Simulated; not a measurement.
# The substitutional impurity Se_N in Si3N4 (P6_3/m) at charge 0

How does the lattice of Si3N4 (P6_3/m) respond to Se_N at charge 0, and which states lie at the filling edge? The model is a cell of 126 host atoms with 1 N taken out and 1 Se put in.

Program: an electronic-structure code. Level of theory: plane-wave PAW DFT, PBEsol; relaxation and single points of a defect supercell. Results are calculated unless marked as measured.

### Step 1. Starting point

The cell holds 126 atoms: 54 Si, 71 N and 1 Se. Its edges and angles: a = 13.206 Å, b = 13.206 Å, c = 8.731 Å, α = 90.0°, β = 90.0°, γ = 120.0°. It derives from Si3N4 (space group P6_3/m). Nearest the centre at fractional (0.576, 0.453, 0.583): Se83 at 0.00 Å, Si101 at 1.74 Å, Si59 at 1.74 Å, Si56 at 1.74 Å, N62 at 2.78 Å, N123 at 2.82 Å, N81 at 2.82 Å, N116 at 2.82 Å.

Known beforehand: the electronic dielectric constant, (4.29, 4.29, 4.37), and the static one, (8.29, 8.29, 8.25), from a response run on this crystal (DFPT, PBEsol) at that run's own cell.

The cell's shortest repeat is 8.7 Å.

The total moment is held at 1 μB.

### Step 2. Geometry, PBEsol

Random displacements of about 0.05 Å break the site symmetry at the start, so that the relaxation can reach a distorted minimum if there is one. Forces are taken at one point at (¼, ¼, ¼). The electron count is odd, so at least one spin is unpaired; this run locks the moment at 1 μB.

Contents of q0_M1.relax/input.yaml:

```yaml
crystal:
  lattice:
    - [11.43668588, 6.60297367, 0.0]
    - [-11.43668588, 6.60297367, 0.0]
    - [0.0, 0.0, 8.73076733]
  atoms:
    - { symbol: Si, position: [0.01950046, 0.80655545, 0.25] }
    - { symbol: Si, position: [0.3528338, 0.47322211, 0.25] }
    - { symbol: Si, position: [0.68616713, 0.13988878, 0.25] }
    - { symbol: Si, position: [0.21294502, 0.01950046, 0.08333333] }
    - { symbol: Si, position: [0.54627835, 0.68616713, 0.08333333] }
    - { symbol: Si, position: [0.87961168, 0.3528338, 0.08333333] }
    - { symbol: Si, position: [0.13988878, 0.45372165, 0.08333333] }
    - { symbol: Si, position: [0.47322211, 0.12038832, 0.08333333] }
    - { symbol: Si, position: [0.80655545, 0.78705498, 0.08333333] }
    - { symbol: Si, position: [0.19344455, 0.21294502, 0.25] }
    - { symbol: Si, position: [0.52677789, 0.87961168, 0.25] }
    - { symbol: Si, position: [0.86011122, 0.54627835, 0.25] }
    - { symbol: Si, position: [0.12038832, 0.6471662, 0.25] }
    - { symbol: Si, position: [0.45372165, 0.31383287, 0.25] }
    - { symbol: Si, position: [0.78705498, 0.98049954, 0.25] }
    - { symbol: Si, position: [0.31383287, 0.86011122, 0.08333333] }
    - { symbol: Si, position: [0.6471662, 0.52677789, 0.08333333] }
    - { symbol: Si, position: [0.98049954, 0.19344455, 0.08333333] }
    - { symbol: "N", position: [0.0, 0.66666667, 0.25] }
    - { symbol: "N", position: [0.33333333, 0.33333333, 0.25] }
    - { symbol: "N", position: [0.66666667, 0.0, 0.25] }
    - { symbol: "N", position: [0.0, 0.33333333, 0.08333333] }
    - { symbol: "N", position: [0.33333333, 0.0, 0.08333333] }
    - { symbol: "N", position: [0.66666667, 0.66666667, 0.08333333] }
    - { symbol: "N", position: [0.21345843, 0.45653274, 0.25] }
    - { symbol: "N", position: [0.54679176, 0.12319941, 0.25] }
    - { symbol: "N", position: [0.8801251, 0.78986608, 0.25] }
    - { symbol: "N", position: [0.09025902, 0.8801251, 0.08333333] }
    - { symbol: "N", position: [0.42359235, 0.54679176, 0.08333333] }
    - { symbol: "N", position: [0.75692569, 0.21345843, 0.08333333] }
    - { symbol: "N", position: [0.12319941, 0.57640765, 0.08333333] }
    - { symbol: "N", position: [0.45653274, 0.24307431, 0.08333333] }
    - { symbol: "N", position: [0.78986608, 0.90974098, 0.08333333] }
    - { symbol: "N", position: [0.21013392, 0.09025902, 0.25] }
    - { symbol: "N", position: [0.54346726, 0.75692569, 0.25] }
    - { symbol: "N", position: [0.87680059, 0.42359235, 0.25] }
    - { symbol: "N", position: [0.1198749, 0.21013392, 0.08333333] }
    - { symbol: "N", position: [0.45320824, 0.87680059, 0.08333333] }
    - { symbol: "N", position: [0.78654157, 0.54346726, 0.08333333] }
    - { symbol: "N", position: [0.24307431, 0.78654157, 0.25] }
    - { symbol: "N", position: [0.57640765, 0.45320824, 0.25] }
    - { symbol: "N", position: [0.90974098, 0.1198749, 0.25] }
    - { symbol: Si, position: [0.01950046, 0.80655545, 0.58333333] }
    - { symbol: Si, position: [0.3528338, 0.47322211, 0.58333333] }
    - { symbol: Si, position: [0.68616713, 0.13988878, 0.58333333] }
    - { symbol: Si, position: [0.21294502, 0.01950046, 0.41666667] }
    - { symbol: Si, position: [0.54627835, 0.68616713, 0.41666667] }
    - { symbol: Si, position: [0.87961168, 0.3528338, 0.41666667] }
    - { symbol: Si, position: [0.13988878, 0.45372165, 0.41666667] }
    - { symbol: Si, position: [0.47322211, 0.12038832, 0.41666667] }
    - { symbol: Si, position: [0.80655545, 0.78705498, 0.41666667] }
    - { symbol: Si, position: [0.19344455, 0.21294502, 0.58333333] }
    - { symbol: Si, position: [0.52677789, 0.87961168, 0.58333333] }
    - { symbol: Si, position: [0.86011122, 0.54627835, 0.58333333] }
    - { symbol: Si, position: [0.12038832, 0.6471662, 0.58333333] }
    - { symbol: Si, position: [0.45372165, 0.31383287, 0.58333333] }
    - { symbol: Si, position: [0.78705498, 0.98049954, 0.58333333] }
    - { symbol: Si, position: [0.31383287, 0.86011122, 0.41666667] }
    - { symbol: Si, position: [0.6471662, 0.52677789, 0.41666667] }
    - { symbol: Si, position: [0.98049954, 0.19344455, 0.41666667] }
    - { symbol: "N", position: [0.0, 0.66666667, 0.58333333] }
    - { symbol: "N", position: [0.33333333, 0.33333333, 0.58333333] }
    - { symbol: "N", position: [0.66666667, 0.0, 0.58333333] }
    - { symbol: "N", position: [0.0, 0.33333333, 0.41666667] }
    - { symbol: "N", position: [0.33333333, 0.0, 0.41666667] }
    - { symbol: "N", position: [0.66666667, 0.66666667, 0.41666667] }
    - { symbol: "N", position: [0.21345843, 0.45653274, 0.58333333] }
    - { symbol: "N", position: [0.54679176, 0.12319941, 0.58333333] }
    - { symbol: "N", position: [0.8801251, 0.78986608, 0.58333333] }
    - { symbol: "N", position: [0.09025902, 0.8801251, 0.41666667] }
    - { symbol: "N", position: [0.42359235, 0.54679176, 0.41666667] }
    - { symbol: "N", position: [0.75692569, 0.21345843, 0.41666667] }
    - { symbol: "N", position: [0.12319941, 0.57640765, 0.41666667] }
    - { symbol: "N", position: [0.45653274, 0.24307431, 0.41666667] }
    - { symbol: "N", position: [0.78986608, 0.90974098, 0.41666667] }
    - { symbol: "N", position: [0.21013392, 0.09025902, 0.58333333] }
    - { symbol: "N", position: [0.54346726, 0.75692569, 0.58333333] }
    - { symbol: "N", position: [0.87680059, 0.42359235, 0.58333333] }
    - { symbol: "N", position: [0.1198749, 0.21013392, 0.41666667] }
    - { symbol: "N", position: [0.45320824, 0.87680059, 0.41666667] }
    - { symbol: "N", position: [0.78654157, 0.54346726, 0.41666667] }
    - { symbol: "N", position: [0.24307431, 0.78654157, 0.58333333] }
    - { symbol: Se, position: [0.57640765, 0.45320824, 0.58333333] }
    - { symbol: "N", position: [0.90974098, 0.1198749, 0.58333333] }
    - { symbol: Si, position: [0.01950046, 0.80655545, 0.91666667] }
    - { symbol: Si, position: [0.3528338, 0.47322211, 0.91666667] }
    - { symbol: Si, position: [0.68616713, 0.13988878, 0.91666667] }
    - { symbol: Si, position: [0.21294502, 0.01950046, 0.75] }
    - { symbol: Si, position: [0.54627835, 0.68616713, 0.75] }
    - { symbol: Si, position: [0.87961168, 0.3528338, 0.75] }
    - { symbol: Si, position: [0.13988878, 0.45372165, 0.75] }
    - { symbol: Si, position: [0.47322211, 0.12038832, 0.75] }
    - { symbol: Si, position: [0.80655545, 0.78705498, 0.75] }
    - { symbol: Si, position: [0.19344455, 0.21294502, 0.91666667] }
    - { symbol: Si, position: [0.52677789, 0.87961168, 0.91666667] }
    - { symbol: Si, position: [0.86011122, 0.54627835, 0.91666667] }
    - { symbol: Si, position: [0.12038832, 0.6471662, 0.91666667] }
    - { symbol: Si, position: [0.45372165, 0.31383287, 0.91666667] }
    - { symbol: Si, position: [0.78705498, 0.98049954, 0.91666667] }
    - { symbol: Si, position: [0.31383287, 0.86011122, 0.75] }
    - { symbol: Si, position: [0.6471662, 0.52677789, 0.75] }
    - { symbol: Si, position: [0.98049954, 0.19344455, 0.75] }
    - { symbol: "N", position: [0.0, 0.66666667, 0.91666667] }
    - { symbol: "N", position: [0.33333333, 0.33333333, 0.91666667] }
    - { symbol: "N", position: [0.66666667, 0.0, 0.91666667] }
    - { symbol: "N", position: [0.0, 0.33333333, 0.75] }
    - { symbol: "N", position: [0.33333333, 0.0, 0.75] }
    - { symbol: "N", position: [0.66666667, 0.66666667, 0.75] }
    - { symbol: "N", position: [0.21345843, 0.45653274, 0.91666667] }
    - { symbol: "N", position: [0.54679176, 0.12319941, 0.91666667] }
    - { symbol: "N", position: [0.8801251, 0.78986608, 0.91666667] }
    - { symbol: "N", position: [0.09025902, 0.8801251, 0.75] }
    - { symbol: "N", position: [0.42359235, 0.54679176, 0.75] }
    - { symbol: "N", position: [0.75692569, 0.21345843, 0.75] }
    - { symbol: "N", position: [0.12319941, 0.57640765, 0.75] }
    - { symbol: "N", position: [0.45653274, 0.24307431, 0.75] }
    - { symbol: "N", position: [0.78986608, 0.90974098, 0.75] }
    - { symbol: "N", position: [0.21013392, 0.09025902, 0.91666667] }
    - { symbol: "N", position: [0.54346726, 0.75692569, 0.91666667] }
    - { symbol: "N", position: [0.87680059, 0.42359235, 0.91666667] }
    - { symbol: "N", position: [0.1198749, 0.21013392, 0.75] }
    - { symbol: "N", position: [0.45320824, 0.87680059, 0.75] }
    - { symbol: "N", position: [0.78654157, 0.54346726, 0.75] }
    - { symbol: "N", position: [0.24307431, 0.78654157, 0.91666667] }
    - { symbol: "N", position: [0.57640765, 0.45320824, 0.91666667] }
    - { symbol: "N", position: [0.90974098, 0.1198749, 0.91666667] }
  host:
    repeats: [1, 1, 3]
    atoms:
      - { symbol: Si, position: [0.01950046, 0.80655545, 0.75] }
      - { symbol: Si, position: [0.3528338, 0.47322211, 0.75] }
      # ... 40 more atoms of the perfect host
basis:
  ecutwfc: 420
  xc_grid: 2
hamiltonian:
  xc: pbesol
  pseudopotentials: { kind: paw, paw: { folder: soft_1 }, xc_functional: pbe }
kpoints:
  mp_grid: { grid: [1, 1, 1], shift: [0.25, 0.25, 0.25] }
magnetization:
  spin_polarized: true
  initial_magnetization: 1
  spin_locking: { lock_magnetization: hard }
scf:
  occupations: { method: fixed }
  max_iter: 80
output:
  forces: true
  charged_corrections:
    epsilon: [4.29, 4.29, 4.37]
    static_epsilon: [8.29, 8.29, 8.25]
    defect_position: [0.576408, 0.453208, 0.583333]
relax:
  f_tol: 0.02
  max_steps: 80
  random_displacement: { amplitude: 0.05, seed: 2009 }
checkpoint:
  write: "../q0_M1.relax.run"
  compress: false
  write_wavefunctions: true
  write_every: 100000
```

The run is started by

```sh
> dft run input.yaml --threads 4 --pin off --max-ram 15073MiB --backend cpu --events-out ev --progress --plain --runs-dir out
```

Numbers of over 12 decimals in the logs are rounded to 6 here.

What it wrote:

```text
[... repeated set-up lines and file paths are left out, and long positions are rounded to six places ...]
Engine: dft, aarch64-unknown-linux-gnu
Pseudopotentials: kind: paw
Pseudopotential: Si, paw, valence charge 4, recommended cutoff 420 eV (normal), soft_1/Si.paw
Pseudopotential: N, paw, valence charge 5, recommended cutoff 420 eV (normal), soft_1/N.paw
Pseudopotential: Se, paw, valence charge 16, recommended cutoff 420 eV (normal), soft_1/Se.paw
Functional definition: PBEsol
  exchange = pbesol_x
  correlation = pbesol_c
Crystal: 126 atoms, lattice volume = 1318.628 Å³
Basis set: ecut = 420 eV, 25805 PW (Γ), exchange–correlation on 180×180×120 points (8 copies of the dense FFT grid, shifted against one another)
Bands: 420, of which v1, the nominal top of the filled ones, is band 294 counted from 1 (293 counted from 0)
Symmetry: 1 space group operations
k-points: 1
Non-local potential: Si, projectors of the file, l = 0: 2, l = 1: 2, l = 2: 1
Non-local potential: N, projectors of the file, l = 0: 2, l = 1: 2, l = 2: 1
Non-local potential: Se, projectors of the file, l = 0: 2, l = 1: 2, l = 2: 3, l = 3: 1
PAW form: soft (Blöchl's): semilocal exchange-correlation on the pseudo side does not see the compensation charge
PAW frozen core: Si, regenerated for the run's functional, and the local potential with it (the file was generated under x = pbe(κ = 0.804, μ = 0.219515), c = pbe(β = 0.066725))
PAW frozen core: N, regenerated for the run's functional, and the local potential with it (the file was generated under x = pbe(κ = 0.804, μ = 0.219515), c = pbe(β = 0.066725))
PAW frozen core: Se, regenerated for the run's functional, and the local potential with it (the file was generated under x = pbe(κ = 0.804, μ = 0.219515), c = pbe(β = 0.066725))
PAW one-centre angular grid: Si, 110 points (default); XC on 64 Gauss nodes
PAW one-centre angular grid: N, 110 points (default); XC on 64 Gauss nodes
PAW one-centre angular grid: Se, 590 points (default); XC on 64 Gauss nodes
Initial density: superposition of atomic densities (chi_scale 0.1, normalization cell, long waves kept (reshape's long-wave potential 0.23 eV rms))
Starting moments: Σ|m| = 1 μB on 126 of 126 sites
Initial wavefunctions: pseudopotential atomic-orbital guess
Functional: x = pbesol(κ = 0.804, μ = 0.123457), c = pbesol(β = 0.046)
SCF iter   1: F=—  HF=-66081.445963 eV  |F-HF|=—  |Δ(HF+E_count)|=         —  Δρ=7.37e-2 (↑7.34e-2 ↓7.37e-2)  dr2=3.00e2  dr2_m=9.93e-2  M=1.000 μB ∫|m|=1.030 μB  β_m=0.30  ethr=3.10e-3  ⟨swp⟩=7.0  Hψ=3318  notcnv=0  defer=246
preconditioner: auto → Resta (q_TF=auto, 2.384 Å⁻¹)  ε∞=3.6  [insulator: Δε(μ)=0.698 eV  Ē_g=15.350 eV  n_scr=282 (ndim 8)  ℏωp=24.6 eV  f_vac=0.010  ε∞_Penn≈3.6]
spin=Collinear: Resta preconditioning applied to the charge; magnetization (m = ρ↑ − ρ↓) channel mixes plain (no charge-response kernel on spin).
SCF iter   2: F=—  HF=-66008.971611 eV  |F-HF|=—  |Δ(HF+E_count)|=    7.25e1  Δρ=3.79e-2 (↑3.78e-2 ↓3.79e-2)  dr2=7.71e1  dr2_m=4.78e-2  M=1.000 μB ∫|m|=1.025 μB  β_m=0.44  ethr=3.10e-3  ⟨swp⟩=3.0  Hψ=1440  notcnv=0  defer=248
SCF iter   3: F=—  HF=-65987.012356 eV  |F-HF|=—  |Δ(HF+E_count)|=    2.20e1  Δρ=1.39e-2 (↑1.39e-2 ↓1.38e-2)  dr2=5.40e0  dr2_m=7.54e-3  M=1.000 μB ∫|m|=1.377 μB  β_m=0.70  ethr=3.10e-3  ⟨swp⟩=3.5  Hψ=1755  notcnv=0  defer=248
SCF iter   4: F=—  HF=-65986.078902 eV  |F-HF|=—  |Δ(HF+E_count)|=   9.33e-1  Δρ=1.66e-3 (↑1.36e-3 ↓1.66e-3)  dr2=1.04e-1  dr2_m=1.56e-3  M=1.000 μB ∫|m|=1.198 μB  β_m=0.78  ethr=9.20e-4  ⟨swp⟩=3.5  Hψ=1186  notcnv=0  defer=249
SCF iter   5: F=—  HF=-65986.113263 eV  |F-HF|=—  |Δ(HF+E_count)|=   3.44e-2  Δρ=6.32e-4 (↑6.29e-4 ↓6.32e-4)  dr2=2.37e-2  dr2_m=2.42e-4  M=1.000 μB ∫|m|=1.116 μB  β_m=0.84  ethr=1.77e-5  ⟨swp⟩=4.0  Hψ=1565  notcnv=0  defer=249
[...]
relax step  10: F+E_penalty+E_count = -66003.22863014 eV  Δ(F+E_penalty+E_count) = +2.476e-2 eV  max|allowed force component| = 2.680e-1 eV/Å  Δτ_max = 0.0514 Å  (7 SCF iters, dr2 threshold 6.37e-7 eV, rejected (line search))
relax step  12: F+E_penalty+E_count = -66003.25791879 eV  Δ(F+E_penalty+E_count) = -7.671e-4 eV  max|allowed force component| = 3.764e-2 eV/Å  Δτ_max = 0.0088 Å  (6 SCF iters, accepted)
relax step  14: F+E_penalty+E_count = -66003.25860126 eV  Δ(F+E_penalty+E_count) = -1.634e-4 eV  max|allowed force component| = 1.940e-2 eV/Å  Δτ_max = 0.0049 Å  (5 SCF iters, accepted)
NSCF: frozen V_eff on 1 k-points
[...]
SCF converged after 5 iterations
Magnetization: 1.0000 μB (294.0000 up, 293.0000 down)
Absolute magnetization: 1.0396 μB (∫|ρ↑−ρ↓|, with the PAW one-centre terms)
Spin contamination: 0.0015 ħ² per cell (⟨S²⟩ above its minimum at these occupations)
Per-site moments (μB) at R_I (Å): [(0.000169106, 0.713849), (7.12310353876574e-5, 0.713228), (3.778433889025347e-5, 0.714598), [... 123 left out ...]
Free energy (F): -66003.258601 eV
Harris-Foulkes:  -66003.258601 eV  (|F-HF|=2.50e-8)
Internal energy: -66003.258601 eV  (E = F + TS)
E sigma→0 (E₀):  -66003.258601 eV
Fermi energy:    11.060203 (↑ 11.060203, ↓ 8.085407) eV
--- Per-component energies (eV) ---
  E_band       = 189.588073
  E_kinetic    = 11961.196814
  E_local      = -20855.564582  (includes V_loc(G=0)·N_el)
  E_nonlocal   = 3289.143584
  E_hartree    = 7861.250279
  E_xc         = -7410.166576
  E_vxc        = -8160.572078  (∫ρ·V_xc dr)
  E_paw        = -37759.079450  (= ΣΔE_a)
  E_vpaw       = -1767.180569  (= ΣTr[D̂ρ^β])
  E_aug_tail   = 0.063414  (compensation charges beyond the density's cutoff)
  E_ewald      = -23094.809830
  E_core_change = 4.707745  (= ΣΔE_core)
  E_smearing   = -0.000000  (= −TS)
  E_closure    = -0.000000  (closes the sum)
  Σ components = -66003.258601   (vs F -66003.258601, Δ=0.00e0)
--- Forces (eV/Å), atoms counted from 1 ---
  atom   1  Si     0.00011312    -0.00017672    -0.00162928
  atom   2  Si     0.00299294     0.00298915     0.00019964
  [... 53 atoms left out ...]
  atom  56  Si    -0.00337481     0.00485089    -0.01768922
  [... 2 atoms left out ...]
  atom  59  Si    -0.00240738    -0.01130887    -0.01163837
  [... 2 atoms left out ...]
  atom  62  N      0.00948160    -0.00748363     0.00084926
  [... 11 atoms left out ...]
  atom  74  N     -0.00945970     0.00168735     0.00846212
  [... 6 atoms left out ...]
  atom  81  N      0.00418045     0.00192958    -0.01341847
  [... 1 atom left out ...]
  atom  83  Se     0.00161046     0.00232039     0.00153448
  [... 17 atoms left out ...]
  atom 101  Si    -0.00363903     0.00602395     0.00842152
  [... 6 atoms left out ...]
  atom 108  N     -0.00113352    -0.00582429    -0.00285602
  [... 7 atoms left out ...]
  atom 116  N      0.00527087    -0.00802314    -0.00088472
  [... 6 atoms left out ...]
  atom 123  N     -0.00158953    -0.00167180     0.01146243
  [... 3 atoms left out ...]
  max |Σ_I F_I| component: 3.19e-5 eV/Å
--- Band table (eV) ---
  k-point 0 ↑: bands = ["-38.3415", "-38.3369", "-38.2612", "-38.2344", [... 412 left out ...] "17.2581", "17.2855", "17.3150", "17.3507"]
  k-point 0 ↓: bands = ["-38.3406", "-38.3359", "-38.2602", "-38.2331", [... 412 left out ...] "17.2665", "17.2962", "17.3231", "17.3616"]
--- Relaxed structure (14 steps of the walk, 13 accepted, 0 SCFs on fresh bases) ---
  F+E_penalty+E_count = -66003.25860126 eV   max|allowed force component| = 1.940e-2 eV/Å
  atoms:
    - { symbol: Si, position: [0.021371, 0.808855, 0.249424] }
    - { symbol: Si, position: [0.353151, 0.473034, 0.249467] }
    [... 53 atoms left out ...]
    - { symbol: Si, position: [0.410605, 0.272487, 0.582275] }
    [... 2 atoms left out ...]
    - { symbol: Si, position: [0.658819, 0.536457, 0.394507] }
    [... 2 atoms left out ...]
    - { symbol: N, position: [0.320751, 0.329165, 0.582743] }
    [... 11 atoms left out ...]
    - { symbol: N, position: [0.440047, 0.229066, 0.408186] }
    [... 6 atoms left out ...]
    - { symbol: N, position: [0.798774, 0.557300, 0.411334] }
    [... 1 atom left out ...]
    - { symbol: Se, position: [0.595320, 0.419302, 0.593471] }
    [... 17 atoms left out ...]
    - { symbol: Si, position: [0.668316, 0.546459, 0.797227] }
    [... 6 atoms left out ...]
    - { symbol: N, position: [0.668703, 0.673154, 0.747004] }
    [... 7 atoms left out ...]
    - { symbol: N, position: [0.434612, 0.223909, 0.755967] }
    [... 6 atoms left out ...]
    - { symbol: N, position: [0.801518, 0.556228, 0.752473] }
    [... 3 atoms left out ...]
```

Wall time 14 min (4 threads of Arm Neoverse V1, shared host); peak memory 5.7 GiB; 56 min of CPU time.

Step by step:

```
step  energy less that of the first step (eV)  largest force component (eV/Å)
   1                                   0.0000                         22.2445
   2                                 -10.5499                          7.8188
   3                                 -15.1712                          3.1338
   4                                 -16.4287                          0.9771
   5                                 -16.7051                          1.3612
   6                                 -16.9221                          1.5040
   7                                 -17.0499                          0.6619
   8                                 -17.1103                          0.5837
   9                                 -17.1270                          0.1009
  10                                 -17.1022                          0.2680
  11                                 -17.1308                          0.0507
  12                                 -17.1315                          0.0376
  13                                 -17.1320                          0.0222
  14                                 -17.1322                          0.0194
```

Relaxation step 10 was tried and not accepted.

The atoms that moved most (Å, from the sites as typed, ahead of the random displacement, the mean shift of all atoms taken out):

```
 atom      dx      dy      dz  length
 Se83   0.604  -0.100   0.091   0.619
 Si56  -0.021  -0.559  -0.007   0.559
Si101   0.016   0.268   0.415   0.494
 N116  -0.032  -0.273   0.055   0.280
 Si59   0.022   0.139  -0.191   0.237
  N74  -0.029  -0.203  -0.071   0.217
 N123   0.025   0.182   0.024   0.185
  N81  -0.019   0.171  -0.044   0.177
```

The largest force component ends at 0.0194 eV/Å, within the tolerance of 0.02 eV/Å. The energy fell by 17.13 eV, counted from the randomly displaced start.

Neighbours of Se83 at the end:

```
 atom  distance (Å)
 Si59         2.195
 Si56         2.234
Si101         2.301
 N123         2.773
 N116         2.775
  N74         2.825
  N81         2.859
 N125         2.931
```

Among the atoms that came to bonding distance: Si101–Si17 2.40 Å (from 2.91).

(Part 1 of 2 ends here.)

[Logs are printed without paths, hosts, clocks, repeated set-up lines and the standing remarks that a program may print on its own settings, such as how far it seeks lower states.]

[Hosts, paths, dates, database ids (printed as entryN), source tags and the programs' standing remarks are cut or masked in the printed files.]

[A defect's name tells the site on which it was built; relaxed atoms can leave that site.]

[For some hosts the program warned that the k-mesh of the response run may be too coarse for force constants and the static dielectric constant; such warnings are not shown here.]
